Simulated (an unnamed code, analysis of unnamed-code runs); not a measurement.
# TiO2(100): segregation of F_O

Question: does neutral F_O prefer the (100) surface of TiO2 or the inside, and by how much? The same defect is put at one site in each of several layers from the top towards the middle of one slab. Model: a cell of 96 host atoms with 1 O taken out and 1 F put in.

Calculated with the unnamed code; plane-wave PAW DFT, PBE; a slab with vacuum, neutral defects.

Report form: the programs' logs are mostly left out.

### 1. The starting structure

The cell holds 96 atoms: 32 Ti, 63 O and 1 F. Its edges and angles: a = 9.818 Å, b = 11.039 Å, c = 22.000 Å, α = 90.0°, β = 90.0°, γ = 90.0°. It derives from TiO2 (space group Pbcn), repeated 2×2×1. Vacuum lies along c. Nearest the centre at fractional (0.535, 0.547, 0.704): F90 at 0.00 Å, Ti30 at 1.77 Å, Ti56 at 1.89 Å, O23 at 2.57 Å, O70 at 2.66 Å, O22 at 2.67 Å, O91 at 2.73 Å, O41 at 2.86 Å.

The cell's shortest repeat is 9.8 Å.

### 2. The clean slab

The slab is cut stoichiometric, symmetric and without a dipole, at the in-plane lattice of the database's bulk structure, and all its atoms relax. Miller indices refer to pymatgen's conventional standard cell, whose axes can be ordered otherwise than in the space-group symbol.

File slab/input.yaml:

```yaml
crystal:
  lattice:
    - [4.909197, 0.0, 0.0]
    - [0.0, 5.519619, 0.0]
    - [0.0, 0.0, 22.0]
  atoms:
    - { symbol: Ti, position: [0.25, 0.3270091, 0.3450449] }
    - { symbol: Ti, position: [0.75, 0.1729909, 0.4483483] }
    - { symbol: Ti, position: [0.75, 0.6729909, 0.3450449] }
    - { symbol: Ti, position: [0.25, 0.8270091, 0.4483483] }
    - { symbol: Ti, position: [0.25, 0.3270091, 0.5516517] }
    - { symbol: Ti, position: [0.75, 0.1729909, 0.6549551] }
    - { symbol: Ti, position: [0.75, 0.6729909, 0.5516517] }
    - { symbol: Ti, position: [0.25, 0.8270091, 0.6549551] }
    - { symbol: O, position: [0.9186491, 0.3817246, 0.3922648] }
    - { symbol: O, position: [0.0813509, 0.1182754, 0.4955682] }
    - { symbol: O, position: [0.4186491, 0.1182754, 0.4011284] }
    - { symbol: O, position: [0.5813509, 0.3817246, 0.297825] }
    - { symbol: O, position: [0.4186491, 0.6182754, 0.3922648] }
    - { symbol: O, position: [0.5813509, 0.8817246, 0.4955682] }
    - { symbol: O, position: [0.9186491, 0.8817246, 0.4011284] }
    - { symbol: O, position: [0.0813509, 0.6182754, 0.297825] }
    - { symbol: O, position: [0.9186491, 0.3817246, 0.5988716] }
    - { symbol: O, position: [0.0813509, 0.1182754, 0.702175] }
    - { symbol: O, position: [0.4186491, 0.1182754, 0.6077352] }
    - { symbol: O, position: [0.5813509, 0.3817246, 0.5044318] }
    - { symbol: O, position: [0.4186491, 0.6182754, 0.5988716] }
    - { symbol: O, position: [0.5813509, 0.8817246, 0.702175] }
    - { symbol: O, position: [0.9186491, 0.8817246, 0.6077352] }
    - { symbol: O, position: [0.0813509, 0.6182754, 0.5044318] }
basis:
  ecutwfc: 420
  xc_grid: 2
hamiltonian:
  xc: pbe
  pseudopotentials: { kind: paw, paw: { folder: soft_1 } }
kpoints:
  mp_grid: { grid: [2, 2, 1] }
scf:
  occupations: { method: fermi_dirac, width: 0.01 }
  max_iter: 80
relax:
  f_tol: 0.01
  max_steps: 100
  random_displacement: { amplitude: 0.03, seed: 1894 }
output:
  forces: true
  eigenvalues: true
```

Started as:

```sh
$ dft run input.yaml --threads 32 --pin off --max-ram 84787MiB --backend cuda --events-out ev --progress --plain --runs-dir out --max-vram 78GiB
```

Wall time 4.6 s (1 × NVIDIA GB200 with 32 threads of Arm Neoverse V2, shared host); peak memory 1.2 GiB; 20 s of CPU time.

The steps of the relaxation:

| step | energy less that of the first step (eV) | largest force component (eV/Å) |
| --- | --- | --- |
| 1 | 0.0000 | 4.0866 |
| 2 | -2.5401 | 2.4247 |
| 3 | -3.8648 | 0.7699 |
| 4 | -3.9476 | 1.0204 |
| 5 | -3.9120 | 0.4407 |
| 6 | -4.0493 | 0.3682 |
| 7 | -4.0302 | 0.2173 |
| 8 | -4.0708 | 0.0323 |
| 9 | -4.0713 | 0.0095 |

Relaxation steps 5, 7 were tried and not accepted.

The atoms that moved most (Å, from the sites as typed, ahead of the random displacement, the mean shift of all atoms taken out):

| atom | dx | dy | dz | length |
| --- | --- | --- | --- | --- |
| Ti6 | 0.177 | -0.327 | 0.005 | 0.372 |
| Ti8 | 0.177 | 0.327 | 0.004 | 0.372 |
| Ti3 | 0.175 | -0.328 | -0.005 | 0.371 |
| Ti1 | 0.175 | 0.327 | -0.004 | 0.370 |
| Ti4 | -0.114 | 0.105 | -0.004 | 0.155 |
| Ti5 | -0.113 | 0.104 | 0.004 | 0.154 |
| Ti2 | -0.113 | -0.103 | -0.002 | 0.153 |
| Ti7 | -0.112 | -0.103 | 0.002 | 0.152 |

Final coordinates:

```xyz
24
Lattice="4.9092 0.0000 0.0000 0.0000 5.5196 0.0000 0.0000 0.0000 22.0000" Properties=species:S:1:pos:R:3
Ti    1.3974    2.1335    7.5808
Ti    3.5642    0.8536    9.8558
Ti    3.8521    3.3889    7.5799
Ti    1.1087    4.6714    9.8532
Ti    1.1100    1.9113   12.1347
Ti    3.8541    0.6293   14.4082
Ti    3.5655    3.6140   12.1325
Ti    1.3997    4.8935   14.4070
O     4.5061    2.0346    8.6223
O     0.3808    0.6622   10.8994
O     2.0461    0.6561    8.7619
O     2.8012    2.2402    6.5037
O     2.0514    3.4900    8.6206
O     2.8357    4.8608   10.8988
O     4.5009    4.8677    8.7595
O     0.3462    3.2798    6.5022
O     4.5021    2.1082   13.2285
O     0.3489    0.5207   15.4851
O     2.0533    0.7302   13.3671
O     2.8357    2.1007   11.0895
O     2.0473    3.4158   13.2266
O     2.8035    5.0003   15.4843
O     4.5078    4.7946   13.3654
O     0.3808    3.4224   11.0887
```

With the common shift taken out, atoms move by up to 0.37 Å from the bulk-cut sites, and by up to 0.06 Å along the normal.

On a dense mesh the slab's energy differs by 1 meV an atom, so the sampling is kept; the layers are compared at one sampling, where most of this error should cancel, which was not tested.

### 3. Does the supercell reconstruct?

The clean supercell is relaxed from displaced atoms, since a reconstruction that only the larger cell allows would otherwise be counted to the defect.

File pristine.relax/input.yaml:

```yaml
crystal:
  lattice:
    - [9.818394, 0.0, 0.0]
    - [0.0, 11.039238, 0.0]
    - [0.0, 0.0, 22.0]
  atoms:
    - { symbol: Ti, position: [0.14232562, 0.19326171, 0.34458039] }
    - { symbol: Ti, position: [0.36301272, 0.07731974, 0.44799236] }
    - { symbol: Ti, position: [0.39233452, 0.30698391, 0.3445402] }
    - { symbol: Ti, position: [0.11292008, 0.42316449, 0.44787145] }
[... 86 atom lines left out ...]
    - { symbol: O, position: [0.7091326, 0.56614375, 0.60759674] }
    - { symbol: O, position: [0.78881755, 0.69029801, 0.50406783] }
    - { symbol: O, position: [0.70851839, 0.809424, 0.60120997] }
    - { symbol: O, position: [0.78553932, 0.95295486, 0.70383335] }
    - { symbol: O, position: [0.95912014, 0.93432118, 0.60751978] }
    - { symbol: O, position: [0.53878359, 0.81001891, 0.5040329] }
basis:
  ecutwfc: 420
  xc_grid: 2
hamiltonian:
  xc: pbe
  pseudopotentials: { kind: paw, paw: { folder: soft_1 } }
kpoints:
  mp_grid: { grid: [1, 1, 1] }
scf:
  occupations: { method: fermi_dirac, width: 0.01 }
  max_iter: 80
output:
  forces: true
relax:
  f_tol: 0.015
  max_steps: 80
  random_displacement: { amplitude: 0.05, seed: 1903 }
```

Run time: 5.4 s. Hardware: 1 × NVIDIA GB200 with 32 threads; peak memory 1.5 GiB; 18 s of CPU time.

Atoms end at most 0.00 Å from the small cell's positions, so the small cell's structure is at least a local minimum.

### 4. The defect, layer by layer

Each layer's defect is relaxed from random displacements. Layer 1 is shown in full.

File layer1_M1.relax/input.yaml:

```yaml
crystal:
  lattice:
    - [9.818394, 0.0, 0.0]
    - [0.0, 11.039238, 0.0]
    - [0.0, 0.0, 22.0]
  atoms:
    - { symbol: Ti, position: [0.14235884, 0.19337011, 0.34447738] }
    - { symbol: Ti, position: [0.36301592, 0.07725732, 0.44783932] }
[... 3 atom lines left out ...]
    - { symbol: Ti, position: [0.39246305, 0.05708277, 0.65488699] }
    - { symbol: Ti, position: [0.36307066, 0.32715548, 0.55149151] }
    - { symbol: Ti, position: [0.14237336, 0.44325836, 0.65491109] }
[... 5 atom lines left out ...]
    - { symbol: O, position: [0.28896585, 0.44029662, 0.49537317] }
[... 2 atom lines left out ...]
    - { symbol: O, position: [0.45848048, 0.19091057, 0.60122213] }
[... 3 atom lines left out ...]
    - { symbol: O, position: [0.20838726, 0.30933742, 0.60122959] }
    - { symbol: O, position: [0.28529171, 0.45288901, 0.70390992] }
    - { symbol: O, position: [0.45902112, 0.43409954, 0.60765586] }
[... 2 atom lines left out ...]
    - { symbol: Ti, position: [0.36316888, 0.57724191, 0.44802139] }
[... 2 atom lines left out ...]
    - { symbol: Ti, position: [0.11300311, 0.67302557, 0.55154582] }
    - { symbol: Ti, position: [0.39241594, 0.55686963, 0.65499571] }
    - { symbol: Ti, position: [0.36284884, 0.82739543, 0.55153685] }
    - { symbol: Ti, position: [0.1424963, 0.94335609, 0.65493047] }
[... 8 atom lines left out ...]
    - { symbol: O, position: [0.45837206, 0.69087012, 0.60137924] }
    - { symbol: O, position: [0.03533654, 0.54724371, 0.70389579] }
    - { symbol: O, position: [0.20896274, 0.56611142, 0.60765561] }
    - { symbol: O, position: [0.28886935, 0.69029138, 0.50415562] }
    - { symbol: O, position: [0.20838835, 0.80933279, 0.60130596] }
    - { symbol: O, position: [0.28539833, 0.95325866, 0.70391833] }
    - { symbol: O, position: [0.45898438, 0.9340776, 0.60765534] }
[... 4 atom lines left out ...]
    - { symbol: Ti, position: [0.61307658, 0.42310916, 0.44779014] }
    - { symbol: Ti, position: [0.61311063, 0.17326752, 0.55148744] }
[... 1 atom line left out ...]
    - { symbol: Ti, position: [0.86313719, 0.32736371, 0.55145827] }
    - { symbol: Ti, position: [0.64242841, 0.44320858, 0.65488068] }
[... 5 atom lines left out ...]
    - { symbol: O, position: [0.78890341, 0.44022259, 0.49528207] }
[... 2 atom lines left out ...]
    - { symbol: O, position: [0.95841975, 0.19097846, 0.60125694] }
    - { symbol: O, position: [0.53542854, 0.04727084, 0.70385306] }
    - { symbol: O, position: [0.70907847, 0.06611253, 0.60757071] }
[... 1 atom line left out ...]
    - { symbol: O, position: [0.70845554, 0.30935029, 0.60120738] }
    - { symbol: O, position: [0.78531901, 0.45300931, 0.70390553] }
    - { symbol: O, position: [0.95899993, 0.43417115, 0.60761147] }
    - { symbol: O, position: [0.53894621, 0.31002967, 0.50405911] }
[... 4 atom lines left out ...]
    - { symbol: Ti, position: [0.61278301, 0.67312059, 0.55165022] }
    - { symbol: Ti, position: [0.89236003, 0.55695729, 0.65495887] }
    - { symbol: Ti, position: [0.86294768, 0.82714283, 0.55151671] }
    - { symbol: Ti, position: [0.64242133, 0.9433401, 0.6548834] }
[... 1 atom line left out ...]
    - { symbol: O, position: [0.5388752, 0.55998287, 0.49539621] }
[... 6 atom lines left out ...]
    - { symbol: O, position: [0.95839326, 0.6908506, 0.60124457] }
    - { symbol: F, position: [0.53538204, 0.54706496, 0.70393718] }
    - { symbol: O, position: [0.7090509, 0.5660458, 0.60759659] }
    - { symbol: O, position: [0.78881999, 0.69020869, 0.50409954] }
    - { symbol: O, position: [0.70837527, 0.80926999, 0.60126946] }
    - { symbol: O, position: [0.78545035, 0.95297633, 0.7038138] }
    - { symbol: O, position: [0.95908186, 0.93403558, 0.60758544] }
    - { symbol: O, position: [0.53883748, 0.81001915, 0.50415544] }
basis:
  ecutwfc: 420
  xc_grid: 2
hamiltonian:
  xc: pbe
  pseudopotentials: { kind: paw, paw: { folder: soft_1 } }
kpoints:
  mp_grid: { grid: [1, 1, 1] }
magnetization:
  spin_polarized: true
  initial_magnetization: 1
  spin_locking: { lock_magnetization: hard }
scf:
  occupations: { method: fermi_dirac, width: 0.01 }
  max_iter: 80
output:
  forces: true
relax:
  f_tol: 0.03
  max_steps: 90
  random_displacement: { amplitude: 0.05, seed: 1895 }
```

Elapsed: 12 s, on 1 × NVIDIA GB200 with 32 threads; peak memory 1.8 GiB.

Relaxation path:

| step | energy less that of the first step (eV) | largest force component (eV/Å) |
| --- | --- | --- |
| 1 | 0.0000 | 3.2687 |
| 2 | -1.5512 | 1.8019 |
| 3 | -1.8515 | 0.9275 |
| 4 | -2.1464 | 0.4717 |
| 5 | -2.2124 | 0.3669 |
| 6 | -2.2264 | 0.1973 |
| 7 | -2.2313 | 0.0715 |
| 8 | -2.2323 | 0.0475 |
| 9 | -2.2337 | 0.0143 |

The atoms that moved most (Å, from the sites as typed, ahead of the random displacement, the mean shift of all atoms taken out):

| atom | dx | dy | dz | length |
| --- | --- | --- | --- | --- |
| Ti56 | 0.032 | -0.090 | -0.138 | 0.168 |
| F90 | -0.001 | 0.139 | 0.027 | 0.142 |
| Ti30 | -0.073 | 0.048 | -0.104 | 0.135 |
| O70 | -0.105 | 0.043 | -0.004 | 0.114 |
| O22 | 0.032 | 0.089 | 0.010 | 0.095 |
| Ti55 | 0.071 | -0.008 | -0.059 | 0.093 |
| O42 | -0.036 | -0.059 | 0.039 | 0.079 |
| Ti7 | -0.019 | -0.059 | -0.015 | 0.064 |

Neighbours of F90 at the end:

| atom | distance (Å) |
| --- | --- |
| Ti30 | 1.907 |
| Ti56 | 2.149 |
| O70 | 2.609 |
| O23 | 2.612 |
| O22 | 2.656 |
| O91 | 2.771 |
| O41 | 2.807 |
| Ti78 | 3.664 |

All relaxations:

| layer | depth (Å) | moment (μB) | outcome | structures computed | largest displacement from the input (Å) | time |
| --- | --- | --- | --- | --- | --- | --- |
| 1 | 0.00 | 1 | converged | 9 | 0.17 | 12 s |
| 2 | 2.12 | 1 | converged | 8 | 0.21 | 13 s |
| 3 | 4.40 | 1 | converged | 8 | 0.28 | 14 s |

The relaxation ends 23 meV an atom lower than the displaced start, with a largest force component of 0.014 eV/Å.

### 5. Energies and states

Single points on the relaxed structures give the energies, all at one sampling, and show where the defect's states lie.

File layer1_M1.point.pbe/input.yaml:

```yaml
crystal:
  lattice:
    - [9.818394, 0.0, 0.0]
    - [0.0, 11.039238, 0.0]
    - [0.0, 0.0, 22.0]
  atoms:
    - { symbol: Ti, position: [0.14275707, 0.19417212, 0.34429497] }
    - { symbol: Ti, position: [0.36454722, 0.07472906, 0.44672558] }
[... 19 atom lines left out ...]
    - { symbol: O, position: [0.28901485, 0.46089615, 0.70432764] }
    - { symbol: O, position: [0.45932267, 0.4357317, 0.60990396] }
[... 6 atom lines left out ...]
    - { symbol: Ti, position: [0.38543647, 0.561126, 0.65023887] }
[... 25 atom lines left out ...]
    - { symbol: Ti, position: [0.64611872, 0.43497669, 0.64855055] }
[... 13 atom lines left out ...]
    - { symbol: O, position: [0.77502251, 0.45686517, 0.7036802] }
[... 19 atom lines left out ...]
    - { symbol: F, position: [0.53572817, 0.55958541, 0.70512754] }
[... 5 atom lines left out ...]
    - { symbol: O, position: [0.53792957, 0.80996254, 0.5037949] }
basis:
  ecutwfc: 420
  xc_grid: 2
hamiltonian:
  xc: pbe
  pseudopotentials: { kind: paw, paw: { folder: soft_1 } }
kpoints:
  mp_grid: { grid: [1, 1, 1] }
magnetization:
  spin_polarized: true
  initial_magnetization: 1
  spin_locking: { lock_magnetization: hard }
scf:
  occupations: { method: fermi_dirac, width: 0.01 }
  max_iter: 100
output:
  forces: true
  eigenvalues: true
  eigenstates: { localisation: true }
  populations: true
  write_density: true
  write_potential: true
  volumetric_format: npy
checkpoint:
  write: "../layer1_M1.point.pbe.run"
  compress: false
  write_wavefunctions: false
  write_every: 100000
```

The job ended after 4.4 s (1 × NVIDIA GB200 with 32 threads; peak memory 2 GiB).

States next to the filling edge at the first k-point, on the run's own zero (eigenstates.tsv). The participation number counts the atoms that a state is spread over, of 96; bands count from 0.

| spin | band | energy (eV) | occupation | participation | largest share on | share |
| --- | --- | --- | --- | --- | --- | --- |
| down | 378 | -1.016 | 1.00 | 35.2 | O35 | 0.06 |
| down | 379 | -1.011 | 1.00 | 46.4 | O81 | 0.04 |
| down | 380 | -0.987 | 1.00 | 15.1 | O94 | 0.13 |
| down | 381 | -0.980 | 1.00 | 20.2 | O64 | 0.10 |
| down | 382 | -0.935 | 1.00 | 30.7 | O60 | 0.06 |
| down | 383 | -0.758 | 1.00 | 55.0 | O14 | 0.03 |
| down | 384 | 1.758 | 0.00 | 36.9 | Ti2 | 0.04 |
| down | 385 | 1.969 | 0.00 | 20.9 | Ti77 | 0.11 |
| down | 386 | 2.020 | 0.00 | 24.8 | Ti5 | 0.10 |
| down | 387 | 2.038 | 0.00 | 25.0 | Ti77 | 0.10 |
| down | 388 | 2.042 | 0.00 | 19.6 | Ti76 | 0.12 |
| up | 379 | -1.008 | 1.00 | 46.9 | O88 | 0.05 |
| up | 380 | -0.986 | 1.00 | 15.2 | O94 | 0.13 |
| up | 381 | -0.979 | 1.00 | 20.3 | O64 | 0.10 |
| up | 382 | -0.934 | 1.00 | 30.9 | O60 | 0.06 |
| up | 383 | -0.751 | 1.00 | 54.8 | O14 | 0.03 |
| up | 384 | 1.655 | 1.00 | 35.1 | Ti2 | 0.05 |
| up | 385 | 1.924 | 0.00 | 21.4 | Ti77 | 0.11 |
| up | 386 | 1.974 | 0.00 | 24.4 | Ti5 | 0.11 |
| up | 387 | 2.004 | 0.00 | 26.2 | Ti77 | 0.08 |
| up | 388 | 2.011 | 0.00 | 22.1 | Ti76 | 0.10 |
| up | 389 | 2.026 | 0.00 | 24.8 | Ti55 | 0.10 |

Under PBE, periodic cell with vacuum at the zone centre alone, the highest filled state is spin up, spread over 35 of 96 atoms, and the lowest empty one, 0.10 eV above it, is spin down, spread over 37 of 96 atoms.

The largest moments in the atoms' spheres: Ti2 0.05, Ti29 0.04, Ti28 0.04, Ti4 0.04, Ti76 0.04, Ti55 0.04 μB.

Against the clean slab and O (O2 molecule) and F (F2 molecule):

| layer | depth (Å) | total moment (μB) | formation energy (eV) | against the deepest layer (eV) |
| --- | --- | --- | --- | --- |
| 1 | 0.00 | 1 | -0.72 | -0.30 |
| 2 | 2.12 | 1 | 0.01 | 0.43 |
| 3 | 4.40 | 1 | -0.42 | 0.00 |

### 6. What came out

```
highest less deepest of the layers obtained (PBE) : -0.30 eV
layer of the lowest energy (PBE)                  : 1
```

In words: Under PBE F_O is 0.30 eV lower in layer 1 than in layer 3, 4.4 Å down, so it segregates to the surface. At 600 K the Boltzmann factor between the best layer and the deepest is about 309 a site, entropy of vibration left out. The two deepest layers differ by 0.43 eV, so it has not levelled off: the slab is too thin, or the sites are unlike. The clean slab's gap at this sampling is 2.42 eV. Limits: neutral states alone; one site a layer, which need not be the same crystallographic site in every layer, at most four layers; one defect on one side of the slab, 9.8 Å from its images and with no dipole correction; the deepest layer of so thin a slab is not yet bulk, and the thickness was not varied; the in-plane lattice is the database's, not relaxed here; no adsorbates, no temperature.

[Logs are printed without paths, hosts, clocks, repeated set-up lines and the standing remarks that a program may print on its own settings, such as how far it seeks lower states.]

[Hosts, paths, dates, database ids (printed as entryN), source tags and the programs' standing remarks are cut or masked in the printed files.]

[Maps of the electrostatic potential energy from the unnamed code leave out the sawtooth potential of an applied field or a dipole correction, so their vacuum need not be flat.]
